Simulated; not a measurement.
## InTe (Fm-3m): from the cell to its phonons

Task: relax InTe (Fm-3m), then find its harmonic phonons.

Method: DFT PBEsol, scalar-relativistic, plane waves, PAW; PAW set soft_1.

Most raw output is cut from this account.

### 1. The starting structure

Symmetry: Fm-3m, No. 225, cubic system. Conventional cell: a = 6.160 Å, b = 6.160 Å, c = 6.160 Å, α = 90.00°, β = 90.00°, γ = 90.00°. Nearest to In lie 6 Te at 3.08 Å. Nearest to Te lie 6 In at 3.08 Å. Farther neighbours and most contacts between anions are not listed.

### 2. Bringing the structure to rest

Harmonic phonons are second derivatives at a point where the forces vanish, and they are wanted at zero stress, so atoms and cell are relaxed first.

Contents of input.yaml:

```yaml
crystal:
  lattice:
    - [0.0, 3.08, 3.08]
    - [3.08, 0.0, 3.08]
    - [3.08, 3.08, 0.0]
  atoms:
    - { symbol: In, position: [0.0, 0.0, 0.0] }
    - { symbol: Te, position: [0.5, 0.5, 0.5] }
kpoints:
  mp_grid: { grid: [12, 12, 12] }
hamiltonian:
  xc: pbesol
  pseudopotentials: { kind: paw, paw: { folder: soft_1 }, xc_functional: pbe }
scf:
  occupations: { method: gaussian, width: 0.1 }
output:
  forces: true
  stress: true
  eigenvalues: true
relax:
  adjacent_minimum: "off"
  f_tol: 0.005
  max_steps: 80
  cell: { stress_tol: 0.05 }
```

Launch:

```bash
$ dft run input.yaml --threads 4 --pin off --max-ram 10240MiB --backend cpu --events-out ev --progress --plain --runs-dir out
```

It took 2.9 s on 4 threads of Intel Xeon Platinum 8488C (Sapphire Rapids), shared host; peak memory 0.47 GiB; 9.9 s of CPU time.

Little changed from the start: no atom moved by 0.005 Å and no cell edge by 0.1 %.

Numbers from this step:

- pressure: 0.02073 GPa
- volume per atom: 29.17 Å³
- gap on the k-mesh: 0 eV

In this step the volume went from 29.22 to 29.17 Å³/atom.

### 3. Relaxing to small forces for the phonons

Phonons need a cell at rest on their own settings, so the relaxation is repeated with tight tolerances on forces and stress on the k mesh and occupations of the first response run.

input.yaml, the sections that differ from step 2:

```yaml
crystal:
  lattice:
    - [0.0, 3.0783970598, 3.0783970598]
    - [3.0783970598, 0.0, 3.0783970598]
    - [3.0783970598, 3.0783970598, 0.0]
  atoms:
    - { symbol: In, position: [0.0, 0.0, 0.0] }
    - { symbol: Te, position: [0.5, 0.5, 0.5] }
scf:
  occupations: { method: methfessel_paxton, width: 0.2 }
relax:
  adjacent_minimum: "off"
  f_tol: 0.001
  max_steps: 60
  cell: { stress_tol: 0.01 }
# kpoints, hamiltonian, output: as in step 2
```

Elapsed: 2.1 s, on 4 threads; peak memory 0.47 GiB.

Little changed from the start: no atom moved by 0.005 Å and no cell edge by 0.1 %.

This step gave:

* pressure: 0.008055 GPa

The forces vanish by symmetry and the pressure is 0.008 GPa, within the tolerances set. The cell now holds 29.17 Å³/atom.

### 4. Modes at Γ

The zone centre comes first: it holds the modes that light can see, as far as symmetry allows. No field response is asked, since the mesh shows no gap.

input.yaml: that of step 3 with these lines changed.

```diff
@@ -16,9 +16,4 @@
 output:
-  forces: true
-  stress: true
   eigenvalues: true
-relax:
-  adjacent_minimum: "off"
-  f_tol: 0.001
-  max_steps: 60
-  cell: { stress_tol: 0.01 }
+phonons:
+  method: dfpt
```

Elapsed: 9.9 s, on 4 threads; peak memory 0.85 GiB; 36 s of CPU time.

Numbers from this step:

- sum-rule residual before enforcement: 8.03e-5 eV/Å²
- point group: m-3m
- highest optical mode at the zone centre (no LO-TO term): 91.42 cm⁻¹
- lowest optical zone-centre mode: 91.42 cm⁻¹

Patterns of degenerate modes are one choice out of their space. The modes at Γ (shares of kinetic energy by element, %):

| mode | frequency (cm⁻¹) | symmetry | In % | Te % |
| --- | --- | --- | --- | --- |
| 1 | 0.0 | acoustic | 47 | 53 |
| 2 | 0.0 | acoustic | 47 | 53 |
| 3 | 0.0 | acoustic | 47 | 53 |
| 4 | 91.4 | T1u | 53 | 47 |
| 5 | 91.4 | T1u | 53 | 47 |
| 6 | 91.4 | T1u | 53 | 47 |

Displacements in mode 4 (91.4 cm⁻¹), the largest set to 1:
```
In1  0.00 -0.09  1.00
Te2  0.00  0.08 -0.90
```

Before it was imposed, the acoustic sum rule was missed by 8.0e-5 eV/Å². Small misses are needed for a sound result but don't prove that mesh and cutoff are converged. The lowest optical mode is real, 91.4 cm⁻¹.

### 5. The dispersion

Stability and thermal properties need the whole zone. Linear response on a 4×4×4 q mesh gives force constants as far as a supercell of that size would.

input.yaml: that of step 4 with these lines changed.

```diff
@@ -19 +19,8 @@
   method: dfpt
+  qmesh: [4, 4, 4]
+  temperatures: { t_max: 1000, t_step: 50 }
+  qpath:
+    path:
+      - [[0.0, 0.0, 0.0], [0.5, 0.0, 0.5], [0.625, 0.25, 0.625]]
+      - [[0.375, 0.375, 0.75], [0.0, 0.0, 0.0], [0.5, 0.5, 0.5], [0.5, 0.25, 0.75], [0.5, 0.0, 0.5]]
+    npoints: 10
```

The job ended after 4.5 min (4 threads; peak memory 4.3 GiB).

Numbers from this step:

```yaml
sum_rule_residual_before_enforcement: 7.78e-5 eV/Å²
lowest_frequency_on_the_path: 0 cm⁻¹
highest_frequency_on_the_path_or_at_a_solved_wavevector: 124.6 cm⁻¹
mean_frequency: 82.8 cm⁻¹
debye_temperature_second_moment: 161 K
logarithmic_mean_frequency: 77.4 cm⁻¹
lowest_mode_on_the_q_mesh_acoustic_modes_at_gamma_apart: 30.93 cm⁻¹
zero_point_energy_per_atom: 15.39 meV
heat_capacity_at_300_k: 24.59 J/(mol atoms K)
vibrational_entropy_at_300_k: 49.85 J/(mol atoms K)
```

Frequencies (cm⁻¹) solved at each irreducible wavevector; negative means imaginary. Frequencies by wavevector, by row:

| q in reciprocal lattice units | star | mode 1 | mode 2 | mode 3 | mode 4 | mode 5 | mode 6 |
| --- | --- | --- | --- | --- | --- | --- | --- |
| 0 0 0 | 1 | 0 | 0 | 0 | 91.4 | 91.4 | 91.4 |
| 0 0 0.25 | 8 | 45.6 | 45.6 | 56.5 | 95.1 | 99.2 | 99.2 |
| 0 0 -0.5 | 4 | 83.9 | 83.9 | 89.4 | 91.2 | 91.2 | 121.8 |
| 0 0.25 0.25 | 6 | 30.9 | 30.9 | 93.3 | 98.9 | 98.9 | 101.6 |
| 0 0.25 -0.5 | 24 | 56.1 | 59.7 | 74 | 105.2 | 106.8 | 113.8 |
| 0 0.25 -0.25 | 12 | 42.2 | 83.9 | 88.9 | 94.4 | 107.6 | 108.1 |
| 0 -0.5 -0.5 | 3 | 32.4 | 32.4 | 47.1 | 102.7 | 102.7 | 124.6 |
| 0.25 -0.5 -0.25 | 6 | 43 | 43 | 86.6 | 93.5 | 113.4 | 113.4 |

Interpolated from a 4×4×4 q mesh. The phonon branches at the labelled points (cm⁻¹):

| point | branch 1 | branch 2 | branch 3 | branch 4 | branch 5 | branch 6 |
| --- | --- | --- | --- | --- | --- | --- |
| Γ | 0 | 0 | 0 | 91 | 91 | 91 |
| halfway | 31 | 31 | 93 | 99 | 99 | 102 |
| X | 32 | 32 | 47 | 103 | 103 | 125 |
| halfway | 40 | 44 | 45 | 103 | 104 | 122 |
| U | 40 | 57 | 69 | 105 | 106 | 117 |
| jump to K | 40 | 57 | 69 | 105 | 106 | 117 |
| halfway | 37 | 68 | 74 | 98 | 100 | 104 |
| Γ | 0 | 0 | 0 | 91 | 91 | 91 |
| halfway | 46 | 46 | 56 | 95 | 99 | 99 |
| L | 84 | 84 | 89 | 91 | 91 | 122 |
| halfway | 60 | 65 | 92 | 98 | 108 | 114 |
| W | 43 | 43 | 87 | 94 | 113 | 113 |
| halfway | 40 | 43 | 58 | 102 | 106 | 120 |
| X | 32 | 32 | 47 | 103 | 103 | 125 |

The phonon density of states has structure finer than the step of the table below, so its rows give means over 2.5 cm⁻¹, whole bins alone (the curve runs from 0.5 to 124 cm⁻¹). Peaks (cm⁻¹: height): 42.50: 0.100, 90.50: 0.116, 97.50: 0.141, 104.50: 0.189, 113.50: 0.125.

Tetrahedra on a 20×20×20 mesh, mean over bins of 1 cm-1. Interpolated from a 4×4×4 q mesh. Phonon density of states against wavenumber; means over each step:

| wavenumber (cm⁻¹) | phonon density of states (1/cm⁻¹/cell) |
| --- | --- |
| 2.5 | 9.7e-5 |
| 5.0 | 5.3e-4 |
| 7.5 | 0.00118 |
| 10.0 | 0.00188 |
| 12.5 | 0.00243 |
| 15.0 | 0.00314 |
| 17.5 | 0.00391 |
| 20.0 | 0.00476 |
| 22.5 | 0.00567 |
| 25.0 | 0.00692 |
| 27.5 | 0.00843 |
| 30.0 | 0.0104 |
| 32.5 | 0.0161 |
| 35.0 | 0.0301 |
| 37.5 | 0.0359 |
| 40.0 | 0.0501 |
| 42.5 | 0.0869 |
| 45.0 | 0.0698 |
| 47.5 | 0.0582 |
| 50.0 | 0.0519 |
| 52.5 | 0.0480 |
| 55.0 | 0.0458 |
| 57.5 | 0.0442 |
| 60.0 | 0.0431 |
| 62.5 | 0.0424 |
| 65.0 | 0.0419 |
| 67.5 | 0.0415 |
| 70.0 | 0.0414 |
| 72.5 | 0.0415 |
| 75.0 | 0.0416 |
| 77.5 | 0.0417 |
| 80.0 | 0.0432 |
| 82.5 | 0.0392 |
| 85.0 | 0.0392 |
| 87.5 | 0.0573 |
| 90.0 | 0.0974 |
| 92.5 | 0.0646 |
| 95.0 | 0.0819 |
| 97.5 | 0.127 |
| 100.0 | 0.130 |
| 102.5 | 0.159 |
| 105.0 | 0.165 |
| 107.5 | 0.134 |
| 110.0 | 0.0871 |
| 112.5 | 0.0921 |
| 115.0 | 0.0902 |
| 117.5 | 0.0415 |
| 120.0 | 0.0214 |
| 122.5 | 0.00811 |

Phonopy on the run's constants, 15x15x15 mesh, Gaussian sigma 2.0 cm-1. Interpolated from a 4×4×4 q mesh. Table of partial phonon density of states by wavenumber; read off at these points; values in 1/cm⁻¹/cell:

| wavenumber (cm⁻¹) | In | Te |
| --- | --- | --- |
| -5.00 | 3.3e-6 | 3.3e-6 |
| -2.50 | 4.2e-5 | 4.3e-5 |
| 0.00 | 9.6e-5 | 1.1e-4 |
| 2.50 | 1.9e-4 | 2.3e-4 |
| 5.00 | 4.2e-4 | 4.9e-4 |
| 7.50 | 5.1e-4 | 6.0e-4 |
| 10.00 | 6.1e-4 | 7.1e-4 |
| 12.50 | 0.00104 | 0.00122 |
| 15.00 | 0.00189 | 0.00229 |
| 17.50 | 0.00222 | 0.00273 |
| 20.00 | 0.00164 | 0.00200 |
| 22.50 | 0.00219 | 0.00249 |
| 25.00 | 0.00375 | 0.00419 |
| 27.50 | 0.00463 | 0.00517 |
| 30.00 | 0.00508 | 0.00533 |
| 32.50 | 0.0102 | 0.00912 |
| 35.00 | 0.0168 | 0.0136 |
| 37.50 | 0.0210 | 0.0156 |
| 40.00 | 0.0345 | 0.0239 |
| 42.50 | 0.0444 | 0.0289 |
| 43.00 | 0.0448 | 0.0290 |
| 45.00 | 0.0402 | 0.0265 |
| 47.50 | 0.0368 | 0.0245 |
| 50.00 | 0.0325 | 0.0217 |
| 52.50 | 0.0229 | 0.0172 |
| 55.00 | 0.0279 | 0.0207 |
| 56.00 | 0.0298 | 0.0217 |
| 57.50 | 0.0283 | 0.0207 |
| 60.00 | 0.0218 | 0.0168 |
| 62.50 | 0.0222 | 0.0170 |
| 65.00 | 0.0266 | 0.0213 |
| 67.50 | 0.0223 | 0.0191 |
| 70.00 | 0.0197 | 0.0159 |
| 72.50 | 0.0233 | 0.0190 |
| 75.00 | 0.0233 | 0.0219 |
| 77.50 | 0.0209 | 0.0204 |
| 80.00 | 0.0190 | 0.0181 |
| 82.50 | 0.0189 | 0.0234 |
| 85.00 | 0.0146 | 0.0318 |
| 87.50 | 0.0137 | 0.0424 |
| 90.00 | 0.0217 | 0.0590 |
| 92.50 | 0.0294 | 0.0545 |
| 95.00 | 0.0426 | 0.0468 |
| 97.50 | 0.0576 | 0.0546 |
| 100.00 | 0.0675 | 0.0684 |
| 102.50 | 0.0732 | 0.0804 |
| 104.40 | 0.0743 | 0.0837 |
| 105.00 | 0.0738 | 0.0822 |
| 107.50 | 0.0646 | 0.0657 |
| 110.00 | 0.0509 | 0.0475 |
| 112.50 | 0.0480 | 0.0437 |
| 115.00 | 0.0414 | 0.0372 |
| 117.50 | 0.0248 | 0.0221 |
| 120.00 | 0.0122 | 0.0117 |
| 122.50 | 0.00461 | 0.00581 |
| 125.00 | 0.00104 | 0.00187 |
| 127.50 | 1.2e-4 | 2.5e-4 |
| 130.00 | 4.4e-6 | 8.9e-6 |
| 132.50 | 0 | 0 |

Second derivatives of the energy by pair, one row for each kind of neighbour of each atom listed. Each entry sums the pair over the periodic images of the supercell that the q mesh stands for, and in a polar crystal it holds the long-range dipole part too. Force constants by pair, by row:

| atom | neighbour | distance (Å) | third of the trace (eV/Å²) | along the pair's line (eV/Å²) |
| --- | --- | --- | --- | --- |
| In1 | itself | 0 | 3.079 | – |
| In1 | Te | 3.078 | -0.3436 | -1.098 |
| In1 | In | 4.354 | -0.0237 | -0.2761 |
| In1 | Te | 5.332 | -6.00e-4 | -0.0217 |
| In1 | In | 6.157 | -0.1602 | -0.43 |
| In1 | Te | 6.884 | 0.0143 | 0.001 |
| Te2 | itself | 0 | 3.657 | – |
| Te2 | In | 3.078 | -0.3436 | -1.098 |
| Te2 | Te | 4.354 | -0.1501 | -0.1837 |
| Te2 | In | 5.332 | -6.00e-4 | -0.0217 |
| Te2 | Te | 6.157 | -0.0412 | -0.1056 |
| Te2 | In | 6.884 | 0.0143 | 0.001 |

Harmonic thermodynamic functions per atom, from the density of states. Interpolated from a 4×4×4 q mesh. Thermodynamic functions, by row:

| T (K) | F_vib (meV/atom) | S (J/mol-atom/K) | C_V (J/mol-atom/K) |
| --- | --- | --- | --- |
| 0 | 15.39 | 0 | 0 |
| 50 | 13.51 | 10.42 | 15.79 |
| 100 | 4.43 | 23.82 | 22 |
| 200 | -29.46 | 39.96 | 24.15 |
| 300 | -76.33 | 49.85 | 24.59 |
| 400 | -131.8 | 56.95 | 24.74 |
| 500 | -193.8 | 62.48 | 24.81 |
| 600 | -261 | 67 | 24.85 |
| 700 | -332.5 | 70.84 | 24.88 |
| 800 | -407.7 | 74.16 | 24.89 |
| 900 | -486.1 | 77.09 | 24.9 |
| 1000 | -567.4 | 79.72 | 24.91 |

Harmonic mean-square displacement, third of the trace. Interpolated from a 4×4×4 q mesh. Mean square displacements, by row:

| T (K) | In1 U_eq (Å²) | Te2 U_eq (Å²) |
| --- | --- | --- |
| 0 | 0.00215 | 0.00183 |
| 100 | 0.0063 | 0.00532 |
| 300 | 0.01798 | 0.01513 |
| 600 | 0.03578 | 0.0301 |

Symmetry leaves 8 wavevectors to solve. The lowest mode among them, the acoustic zeros apart, lies at q = (0, 0.25, 0.25) and is real, 30.9 cm⁻¹.

### 6. Isotope substitution, element In, natural mass 114.818 amu

An isotope changes the mass and not the force constants, so no new electronic calculation is needed; the shifts show which modes move this element.

The same force constants with the mass of In changed from 114.818 to 112.904 u (phonopy, no LO-TO term). Both lists are sorted by frequency; levels can cross, so a row need not hold one and the same mode. Modes under 3 cm⁻¹ are left out. Isotope shifts, by row:

| q | rank | natural mass (cm⁻¹) | changed mass (cm⁻¹) |
| --- | --- | --- | --- |
| 0 0 0 | 4 | 91.42 | 91.83 |
| 0 0 0 | 5 | 91.42 | 91.83 |
| 0 0 0 | 6 | 91.42 | 91.83 |
| 0 0 0.25 | 1 | 45.56 | 45.74 |
| 0 0 0.25 | 2 | 45.56 | 45.74 |
| 0 0 0.25 | 3 | 56.48 | 56.52 |
| 0 0 0.25 | 4 | 95.14 | 95.87 |
| 0 0 0.25 | 5 | 99.24 | 99.68 |
| 0 0 0.25 | 6 | 99.24 | 99.68 |
| 0 0 -0.5 | 1 | 83.92 | 84.63 |
| 0 0 -0.5 | 2 | 83.92 | 84.63 |
| 0 0 -0.5 | 3 | 89.37 | 89.37 |
| 0 0 -0.5 | 4 | 91.25 | 91.25 |
| 0 0 -0.5 | 5 | 91.25 | 91.25 |
| 0 0 -0.5 | 6 | 121.8 | 122.8 |
| 0 0.25 0.25 | 1 | 30.93 | 31.08 |
| 0 0.25 0.25 | 2 | 30.93 | 31.08 |
| 0 0.25 0.25 | 3 | 93.29 | 93.83 |
| 0 0.25 0.25 | 4 | 98.88 | 99.24 |
| 0 0.25 0.25 | 5 | 98.88 | 99.24 |
| 0 0.25 0.25 | 6 | 101.6 | 101.9 |

A mode of this element alone would shift by +0.84 %. The highest zone-centre frequency without the field goes from 91.4 to 91.8 cm⁻¹ (+0.4 %). The product of the frequency ratios over all optical modes at Γ is 1.014; the product rule, (m/m′)^(3k/2) (M′/M)^(3/2) with k = 1 such atoms and M the mass of the cell, gives 1.013.

### 7. Another isotope, element Te, natural mass 127.6 amu

The same for Te, from 127.60 to 129.91 u.

A mode of this element alone would shift by -0.89 %. The highest zone-centre frequency without the field goes from 91.4 to 91.0 cm⁻¹ (-0.4 %). The product of the frequency ratios over all optical modes at Γ is 0.988; the product rule, (m/m′)^(3k/2) (M′/M)^(3/2) with k = 1 such atoms and M the mass of the cell, gives 0.987.

### 8. What came out

- space group after relaxation (within 0.01 Å): Fm-3m
- volume per atom: 29.2 Å³
- electronic character: no gap on this mesh
- highest optical mode at the zone centre (no LO-TO term): 91.4 cm⁻¹
- lowest optical zone-centre mode: 91.4 cm⁻¹
- lowest mode on the q mesh (acoustic modes at Γ apart): 30.9 cm⁻¹
- highest frequency on the path or at a solved wavevector: 125 cm⁻¹
- zero-point energy per atom: 15.4 meV
- heat capacity at 300 K: 24.6 J/(mol atoms K)
- vibrational entropy at 300 K: 49.8 J/(mol atoms K)
- Debye temperature (second moment): 161 K
- imaginary modes on the 4×4×4 q mesh: none

What this shows: The structure is a minimum as far as tested: no mode is imaginary at the 8 irreducible wavevectors of the 4×4×4 mesh, and the softest away from the acoustic zeros lies at 31 cm⁻¹. The optical modes at Γ form one degenerate level at 91 cm⁻¹. With no gap, or one that is small against the smearing, the frequencies hang on the k mesh and the smearing, most of all near Kohn anomalies. The phonon runs are without spin polarisation, although the cell has an odd electron count. Spin-orbit coupling is left out, which can matter for the heavy elements here. The PAW files were made for PBE and serve the other functionals too. A phonon run warned that its eigensolver left some bands unconverged in a pass. These are harmonic frequencies at zero temperature: anharmonic shifts, linewidths and thermal expansion are left out.

[Logs are printed without paths, hosts, clocks, repeated set-up lines and the standing remarks that a program may print on its own settings, such as how far it seeks lower states.]

[Hosts, paths, dates, database ids (printed as entryN), source tags and the programs' standing remarks are cut or masked in the printed files.]
